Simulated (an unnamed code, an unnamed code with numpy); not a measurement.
# RbBr: band edges against volume, part 2 of 2

How does the volume move the gap of RbBr?

unnamed code; DFT LDA, scalar-relativistic, plane waves, PAW.

So far, gap on the ground-state mesh (eV): step 2 (run at the given cell) 3.95; step 3 (V/V0 1.06) 3.82; step 5 (smearing width 0.01 eV, V/V0 1.06) 3.82; step 8 (smearing width 0.01 eV, V/V0 1.03) 3.88.

The database entry behind the starting cell differs from later determinations by our own check (about 0.5 % short), so it need not match the best structure at ambient conditions.

### Step 10. Band mesh and path, V/V0 0.97

Input file input.yaml:

```yaml
crystal:
  lattice:
    - [0.0, 3.3923814715, 3.3923814715]
    - [3.3923814715, 0.0, 3.3923814715]
    - [3.3923814715, 3.3923814715, 0.0]
  atoms:
    - { symbol: Rb, position: [0.0, 0.0, 0.0] }
    - { symbol: Br, position: [0.5, 0.5, 0.5] }
kpoints:
  mp_grid: { grid: [6, 6, 6] }
  band_path:
    path:
      - [[0.0, 0.0, 0.0], [0.5, 0.0, 0.5], [0.625, 0.25, 0.625]]
      - [[0.375, 0.375, 0.75], [0.0, 0.0, 0.0], [0.5, 0.5, 0.5], [0.5, 0.25, 0.75], [0.5, 0.0, 0.5]]
    npoints: 8
hamiltonian:
  xc: lda
scf:
  occupations: { method: gaussian, width: 0.01 }
  n_extra_bands: 8
output:
  eigenvalues: true
  boltztrap: { nscf_kmesh: [12, 12, 12] }
checkpoint:
  read: start.run
  write: ck
  compress: false
  write_wavefunctions: false
  write_every: 100000
```

Command:

```sh
> dft run input.yaml --threads 4 --pin off --max-ram 8192MiB --backend cpu --events-out ev --progress --plain --runs-dir out
```

It took 1 s on 4 threads of Intel Xeon Platinum 8488C (Sapphire Rapids), shared host; peak memory 0.36 GiB.

Electronic bands along the path, in eV, zero at the Fermi level of the run; v1 is the highest filled band, c1 the lowest empty one:

| point | v3 | v2 | v1 | c1 | c2 | c3 | c4 |
| --- | --- | --- | --- | --- | --- | --- | --- |
| Γ | -2.01 | -2.01 | -2.01 | 2.01 | 5.04 | 5.04 | 5.04 |
| halfway | -2.69 | -2.12 | -2.12 | 3.44 | 3.92 | 6.48 | 6.58 |
| X | -2.52 | -2.18 | -2.18 | 3.26 | 4.90 | 6.96 | 7.12 |
| halfway | -2.50 | -2.30 | -2.22 | 3.48 | 5.18 | 6.58 | 7.18 |
| U | -2.56 | -2.45 | -2.30 | 4.03 | 5.92 | 5.94 | 6.73 |
| jump to K | -2.56 | -2.45 | -2.30 | 4.03 | 5.92 | 5.94 | 6.73 |
| halfway | -2.78 | -2.33 | -2.18 | 3.77 | 4.69 | 5.84 | 6.62 |
| Γ | -2.01 | -2.01 | -2.01 | 2.01 | 5.04 | 5.04 | 5.04 |
| halfway | -2.65 | -2.22 | -2.22 | 3.35 | 4.88 | 5.79 | 5.79 |
| L | -3.12 | -2.41 | -2.41 | 4.53 | 5.50 | 7.35 | 7.35 |
| halfway | -2.87 | -2.40 | -2.38 | 4.69 | 5.16 | 6.71 | 6.85 |
| W | -2.56 | -2.39 | -2.39 | 4.80 | 4.80 | 6.08 | 6.48 |
| halfway | -2.48 | -2.38 | -2.25 | 3.69 | 5.39 | 6.19 | 7.03 |
| X | -2.52 | -2.18 | -2.18 | 3.26 | 4.90 | 6.96 | 7.12 |

The path shows a direct gap of 4.02 eV (valence top at Γ, conduction bottom at Γ).

### Step 11. Effective masses, V/V0 0.97

input.yaml, the sections that differ from step 10:

```yaml
kpoints:
  mp_grid: { grid: [6, 6, 6] }
output:
  eigenvalues: true
  eigenstates:
    kpoints:
      - [0.0, 0.0, 0.0]
      - [0.0, 0.004319314, 0.004319314]
      - [0.004319314, 0.0, 0.004319314]
      - [0.004319314, 0.004319314, 0.0]
      - [0.003054216, 0.003054216, 0.006108433]
      - [-0.003054216, 0.003054216, 0.0]
      - [0.003054216, 0.006108433, 0.003054216]
      - [-0.003054216, 0.0, 0.003054216]
      [... 98 more points cut here ...]
# crystal, hamiltonian, scf, checkpoint: as in step 10
```

It took 1.3 s on 4 threads; peak memory 0.41 GiB.

At V/V0 = 0.97 the gap is 4.02 eV, from Γ to Γ, against 3.88 eV (Γ to Γ) at 1.03.

### Step 12. Another volume, V/V0 0.94

The cell differs from the one that the last finished run ended in (a 4.798 → 4.748 Å, b 4.798 → 4.748 Å, c 4.798 → 4.748 Å).

Input file input.yaml:

```yaml
crystal:
  lattice:
    - [0.0, 3.3570415946, 3.3570415946]
    - [3.3570415946, 0.0, 3.3570415946]
    - [3.3570415946, 3.3570415946, 0.0]
  atoms:
    - { symbol: Rb, position: [0.0, 0.0, 0.0] }
    - { symbol: Br, position: [0.5, 0.5, 0.5] }
kpoints:
  mp_grid: { grid: [6, 6, 6] }
hamiltonian:
  xc: lda
scf:
  occupations: { method: gaussian, width: 0.02 }
output:
  forces: true
  stress: true
  eigenvalues: true
```

It took 0.37 s on 4 threads; peak memory 0.36 GiB.

The run ends at a pressure of -0.36 GPa.

### Step 13. Band mesh and path, V/V0 0.94

input.yaml, the sections that differ from step 12:

```yaml
kpoints:
  mp_grid: { grid: [6, 6, 6] }
  band_path:
    path:
      - [[0.0, 0.0, 0.0], [0.5, 0.0, 0.5], [0.625, 0.25, 0.625]]
      - [[0.375, 0.375, 0.75], [0.0, 0.0, 0.0], [0.5, 0.5, 0.5], [0.5, 0.25, 0.75], [0.5, 0.0, 0.5]]
    npoints: 8
scf:
  occupations: { method: gaussian, width: 0.01 }
  n_extra_bands: 8
output:
  eigenvalues: true
  boltztrap: { nscf_kmesh: [12, 12, 12] }
checkpoint:
  read: start.run
  write: ck
  compress: false
  write_wavefunctions: false
  write_every: 100000
# crystal, hamiltonian: as in step 12
```

Wall time 1 s (4 threads); peak memory 0.36 GiB.

The electronic bands at the labelled points (eV, zero at the Fermi level of the run; v1 is the highest filled band, c1 the lowest empty one):

| point | v3 | v2 | v1 | c1 | c2 | c3 | c4 |
| --- | --- | --- | --- | --- | --- | --- | --- |
| Γ | -2.05 | -2.05 | -2.05 | 2.05 | 5.00 | 5.00 | 5.00 |
| halfway | -2.77 | -2.16 | -2.16 | 3.50 | 3.86 | 6.48 | 6.60 |
| X | -2.56 | -2.22 | -2.22 | 3.18 | 4.98 | 7.08 | 7.14 |
| halfway | -2.54 | -2.35 | -2.26 | 3.40 | 5.28 | 6.67 | 7.27 |
| U | -2.62 | -2.50 | -2.36 | 3.99 | 5.96 | 6.06 | 6.81 |
| jump to K | -2.62 | -2.50 | -2.36 | 3.99 | 5.96 | 6.06 | 6.81 |
| halfway | -2.86 | -2.39 | -2.23 | 3.85 | 4.67 | 5.82 | 6.65 |
| Γ | -2.05 | -2.05 | -2.05 | 2.05 | 5.00 | 5.00 | 5.00 |
| halfway | -2.73 | -2.28 | -2.28 | 3.43 | 4.86 | 5.77 | 5.77 |
| L | -3.22 | -2.48 | -2.48 | 4.57 | 5.57 | 7.40 | 7.40 |
| halfway | -2.95 | -2.46 | -2.44 | 4.71 | 5.18 | 6.81 | 6.92 |
| W | -2.64 | -2.43 | -2.43 | 4.79 | 4.79 | 6.17 | 6.57 |
| halfway | -2.53 | -2.44 | -2.29 | 3.62 | 5.49 | 6.25 | 7.12 |
| X | -2.56 | -2.22 | -2.22 | 3.18 | 4.98 | 7.08 | 7.14 |

On this path the gap is direct, 4.10 eV, with the valence top at Γ and the conduction bottom at Γ.

### Step 14. Curvature at the band edges, V/V0 0.94

input.yaml, the sections that differ from step 13:

```yaml
kpoints:
  mp_grid: { grid: [6, 6, 6] }
output:
  eigenvalues: true
  eigenstates:
    kpoints:
      - [0.0, 0.0, 0.0]
      - [0.0, 0.004274318, 0.004274318]
      - [0.004274318, 0.0, 0.004274318]
      - [0.004274318, 0.004274318, 0.0]
      - [0.003022399, 0.003022399, 0.006044799]
      - [-0.003022399, 0.003022399, 0.0]
      - [0.003022399, 0.006044799, 0.003022399]
      - [-0.003022399, 0.0, 0.003022399]
      [... 98 more points cut here ...]
# crystal, hamiltonian, scf, checkpoint: as in step 13
```

Wall time 1.3 s (4 threads); peak memory 0.39 GiB; 4.3 s of CPU time.

Principal masses from central differences at 0.008 and 0.03 1/Å; none where several bands meet, where no mass tensor could be fitted or where the gap at the point is too small for a parabola. Band extrema:

| band | point | k1 | k2 | k3 | valleys in the zone | degeneracy | E - E_VBM (eV) | direct gap there (eV) | m1 (m_e) | m2 (m_e) | m3 (m_e) | DOS mass of one valley (m_e) | conductivity mass (m_e) | non-parabolicity (1/eV) |
| --- | --- | --- | --- | --- | --- | --- | --- | --- | --- | --- | --- | --- | --- | --- |
| conduction | Γ | 0 | 0 | 0 | 1 | 1 | 4.103 | 4.103 | 0.34 | 0.34 | 0.34 | 0.34 | 0.34 | - |
| valence | Γ | 0 | 0 | 0 | 1 | 3 | 0 | 4.103 | - | - | - | - | - | - |

At V/V0 = 0.94 the gap is 4.10 eV, from Γ to Γ, against 4.02 eV (Γ to Γ) at 0.97.

### Step 15. Another volume, V/V0 0.9

The cell differs from the one that the last finished run ended in (a 4.748 → 4.679 Å, b 4.748 → 4.679 Å, c 4.748 → 4.679 Å).

Input file input.yaml:

```yaml
crystal:
  lattice:
    - [0.0, 3.308732121, 3.308732121]
    - [3.308732121, 0.0, 3.308732121]
    - [3.308732121, 3.308732121, 0.0]
  atoms:
    - { symbol: Rb, position: [0.0, 0.0, 0.0] }
    - { symbol: Br, position: [0.5, 0.5, 0.5] }
kpoints:
  mp_grid: { grid: [6, 6, 6] }
hamiltonian:
  xc: lda
scf:
  occupations: { method: gaussian, width: 0.02 }
output:
  forces: true
  stress: true
  eigenvalues: true
```

It took 0.38 s on 4 threads; peak memory 0.38 GiB; 0.9 s of CPU time.

The run ends at a pressure of 0.44 GPa.

### Step 16. Band mesh and path, V/V0 0.9

input.yaml, the sections that differ from step 15:

```yaml
kpoints:
  mp_grid: { grid: [6, 6, 6] }
  band_path:
    path:
      - [[0.0, 0.0, 0.0], [0.5, 0.0, 0.5], [0.625, 0.25, 0.625]]
      - [[0.375, 0.375, 0.75], [0.0, 0.0, 0.0], [0.5, 0.5, 0.5], [0.5, 0.25, 0.75], [0.5, 0.0, 0.5]]
    npoints: 8
scf:
  occupations: { method: gaussian, width: 0.01 }
  n_extra_bands: 8
output:
  eigenvalues: true
  boltztrap: { nscf_kmesh: [12, 12, 12] }
checkpoint:
  read: start.run
  write: ck
  compress: false
  write_wavefunctions: false
  write_every: 100000
# crystal, hamiltonian: as in step 15
```

Elapsed: 0.99 s, on 4 threads; peak memory 0.36 GiB.

### Step 17. Effective masses, V/V0 0.9

input.yaml, the sections that differ from step 16:

```yaml
kpoints:
  mp_grid: { grid: [6, 6, 6] }
output:
  eigenvalues: true
  eigenstates:
    kpoints:
      - [0.0, 0.0, 0.0]
      - [0.0, 0.004212809, 0.004212809]
      - [0.004212809, 0.0, 0.004212809]
      - [0.004212809, 0.004212809, 0.0]
      - [0.002978906, 0.002978906, 0.005957811]
      - [-0.002978906, 0.002978906, 0.0]
      - [0.002978906, 0.005957811, 0.002978906]
      - [-0.002978906, 0.0, 0.002978906]
      [... 151 more points cut here ...]
# crystal, hamiltonian, scf, checkpoint: as in step 16
```

Run time: 1.6 s. Hardware: 4 threads; peak memory 0.42 GiB; 5.5 s of CPU time.

At V/V0 = 0.9 the gap is 4.22 eV, from Γ to Γ, against 4.10 eV (Γ to Γ) at 0.94.

### Step 18. Another volume, V/V0 0.85

The cell differs from the one that the last finished run ended in (a 4.679 → 4.591 Å, b 4.679 → 4.591 Å, c 4.679 → 4.591 Å).

Input file input.yaml:

```yaml
crystal:
  lattice:
    - [0.0, 3.2462882488, 3.2462882488]
    - [3.2462882488, 0.0, 3.2462882488]
    - [3.2462882488, 3.2462882488, 0.0]
  atoms:
    - { symbol: Rb, position: [0.0, 0.0, 0.0] }
    - { symbol: Br, position: [0.5, 0.5, 0.5] }
kpoints:
  mp_grid: { grid: [6, 6, 6] }
hamiltonian:
  xc: lda
scf:
  occupations: { method: gaussian, width: 0.02 }
output:
  forces: true
  stress: true
  eigenvalues: true
```

The job ended after 0.35 s (4 threads; peak memory 0.34 GiB).

The run ends at a pressure of 1.80 GPa.

### Step 19. Bands over the whole zone, V/V0 0.85

input.yaml, the sections that differ from step 18:

```yaml
kpoints:
  mp_grid: { grid: [6, 6, 6] }
  band_path:
    path:
      - [[0.0, 0.0, 0.0], [0.5, 0.0, 0.5], [0.625, 0.25, 0.625]]
      - [[0.375, 0.375, 0.75], [0.0, 0.0, 0.0], [0.5, 0.5, 0.5], [0.5, 0.25, 0.75], [0.5, 0.0, 0.5]]
    npoints: 8
scf:
  occupations: { method: gaussian, width: 0.01 }
  n_extra_bands: 8
output:
  eigenvalues: true
  boltztrap: { nscf_kmesh: [12, 12, 12] }
checkpoint:
  read: start.run
  write: ck
  compress: false
  write_wavefunctions: false
  write_every: 100000
# crystal, hamiltonian: as in step 18
```

The job ended after 0.94 s (4 threads; peak memory 0.34 GiB; 3 s of CPU time).

The electronic bands at the labelled points (eV, zero at the Fermi level of the run; v1 is the highest filled band, c1 the lowest empty one):

| point | v3 | v2 | v1 | c1 | c2 | c3 | c4 |
| --- | --- | --- | --- | --- | --- | --- | --- |
| Γ | -2.19 | -2.19 | -2.19 | 2.19 | 4.84 | 4.84 | 4.84 |
| halfway | -3.05 | -2.31 | -2.31 | 3.60 | 3.72 | 6.45 | 6.63 |
| X | -2.69 | -2.35 | -2.35 | 2.87 | 5.26 | 7.17 | 7.47 |
| halfway | -2.68 | -2.51 | -2.41 | 3.13 | 5.59 | 6.95 | 7.43 |
| U | -2.85 | -2.65 | -2.55 | 3.81 | 6.10 | 6.46 | 7.08 |
| jump to K | -2.85 | -2.65 | -2.55 | 3.81 | 6.10 | 6.46 | 7.08 |
| halfway | -3.16 | -2.63 | -2.38 | 4.11 | 4.54 | 5.72 | 6.71 |
| Γ | -2.19 | -2.19 | -2.19 | 2.19 | 4.84 | 4.84 | 4.84 |
| halfway | -2.99 | -2.49 | -2.49 | 3.67 | 4.79 | 5.69 | 5.69 |
| L | -3.57 | -2.75 | -2.75 | 4.68 | 5.76 | 7.55 | 7.55 |
| halfway | -3.24 | -2.67 | -2.66 | 4.73 | 5.21 | 7.14 | 7.15 |
| W | -2.91 | -2.58 | -2.58 | 4.71 | 4.71 | 6.46 | 6.87 |
| halfway | -2.67 | -2.64 | -2.43 | 3.38 | 5.80 | 6.42 | 7.40 |
| X | -2.69 | -2.35 | -2.35 | 2.87 | 5.26 | 7.17 | 7.47 |

On this path the gap is direct, 4.38 eV, with the valence top at Γ and the conduction bottom at Γ.

### Step 20. Effective masses, V/V0 0.85

input.yaml, the sections that differ from step 19:

```yaml
kpoints:
  mp_grid: { grid: [6, 6, 6] }
output:
  eigenvalues: true
  eigenstates:
    kpoints:
      - [0.0, 0.0, 0.0]
      - [0.0, 0.004133303, 0.004133303]
      - [0.004133303, 0.0, 0.004133303]
      - [0.004133303, 0.004133303, 0.0]
      - [0.002922686, 0.002922686, 0.005845373]
      - [-0.002922686, 0.002922686, 0.0]
      - [0.002922686, 0.005845373, 0.002922686]
      - [-0.002922686, 0.0, 0.002922686]
      [... 151 more points cut here ...]
# crystal, hamiltonian, scf, checkpoint: as in step 19
```

The job ended after 1.6 s (4 threads; peak memory 0.42 GiB).

Principal masses from central differences at 0.008 and 0.03 1/Å; none where several bands meet, where no mass tensor could be fitted or where the gap at the point is too small for a parabola. Band extrema:

| band | point | k1 | k2 | k3 | valleys in the zone | degeneracy | E - E_VBM (eV) | direct gap there (eV) | m1 (m_e) | m2 (m_e) | m3 (m_e) | DOS mass of one valley (m_e) | conductivity mass (m_e) | non-parabolicity (1/eV) |
| --- | --- | --- | --- | --- | --- | --- | --- | --- | --- | --- | --- | --- | --- | --- |
| conduction | Γ | 0 | 0 | 0 | 1 | 1 | 4.383 | 4.383 | 0.323 | 0.323 | 0.323 | 0.323 | 0.323 | - |
| conduction | X | 0 | -0.5 | -0.5 | 3 | 1 | 5.066 | 5.224 | 0.421 | 0.421 | 1.18 | 0.593 | 0.536 | - |
| valence | Γ | 0 | 0 | 0 | 1 | 3 | 0 | 4.383 | - | - | - | - | - | - |

At V/V0 = 0.85 the gap is 4.38 eV, from Γ to Γ, against 4.22 eV (Γ to Γ) at 0.9.

### Step 21. The series

This step: DFT LDA, scalar-relativistic, plane waves, PAW (unnamed code with numpy post-processing).

Series, by row:

| V/V0 | pressure (GPa) | gap (eV) | VBM | CBM | electron conductivity mass (m_e) | hole conductivity mass (m_e) |
| --- | --- | --- | --- | --- | --- | --- |
| 1.06 | -1.8 | 3.816 | Γ | Γ | 0.364 | 3.24 |
| 1.03 | -1.55 | 3.881 | Γ | Γ | 0.358 | 3.04 |
| 0.97 | -0.84 | 4.024 | Γ | Γ | 0.346 | 2.65 |
| 0.94 | -0.36 | 4.103 | Γ | Γ | 0.34 | 2.47 |
| 0.9 | 0.44 | 4.219 | Γ | Γ | 0.333 | 2.25 |
| 0.85 | 1.8 | 4.383 | Γ | Γ | 0.323 | 1.98 |

Gap against pressure:

| pressure (GPa) | gap (eV) |
| --- | --- |
| -1.80 | 3.82 |
| -1.55 | 3.88 |
| -0.84 | 4.02 |
| -0.36 | 4.10 |
| 0.44 | 4.22 |
| 1.80 | 4.38 |

### Step 22. Results

```yaml
v_v0_first_and_last: 1.06 and 0.85
pressure_gpa_first_and_last: -1.8 and 1.8
gap_ev_first_and_last: 3.816 and 4.383
electron_conductivity_mass_m_e_first_and_last: 0.364 and 0.323
hole_conductivity_mass_m_e_first_and_last: 3.24 and 1.98
```

**Reading.** A parabola through the 4 points from -1.6 to 0.4 GPa with the conduction minimum at Γ gives a gap of 4.16 eV and a slope of 145 meV/GPa at zero pressure. The gap opens with pressure over the whole range. A real crystal may change phase within this range. Semilocal functionals usually give gaps that are too small, and light masses that are too light along with them. Spin–orbit coupling is left out, which can shift and split bands of the heavier elements.

[Launcher and loader lines and one remark on files are left out of these logs.]

[Logs are printed without paths, hosts, clocks, repeated set-up lines and the standing remarks that a program may print on its own settings, such as how far it seeks lower states.]

[Hosts, paths, dates, database ids (printed as entryN), source tags and the programs' standing remarks are cut or masked in the printed files.]
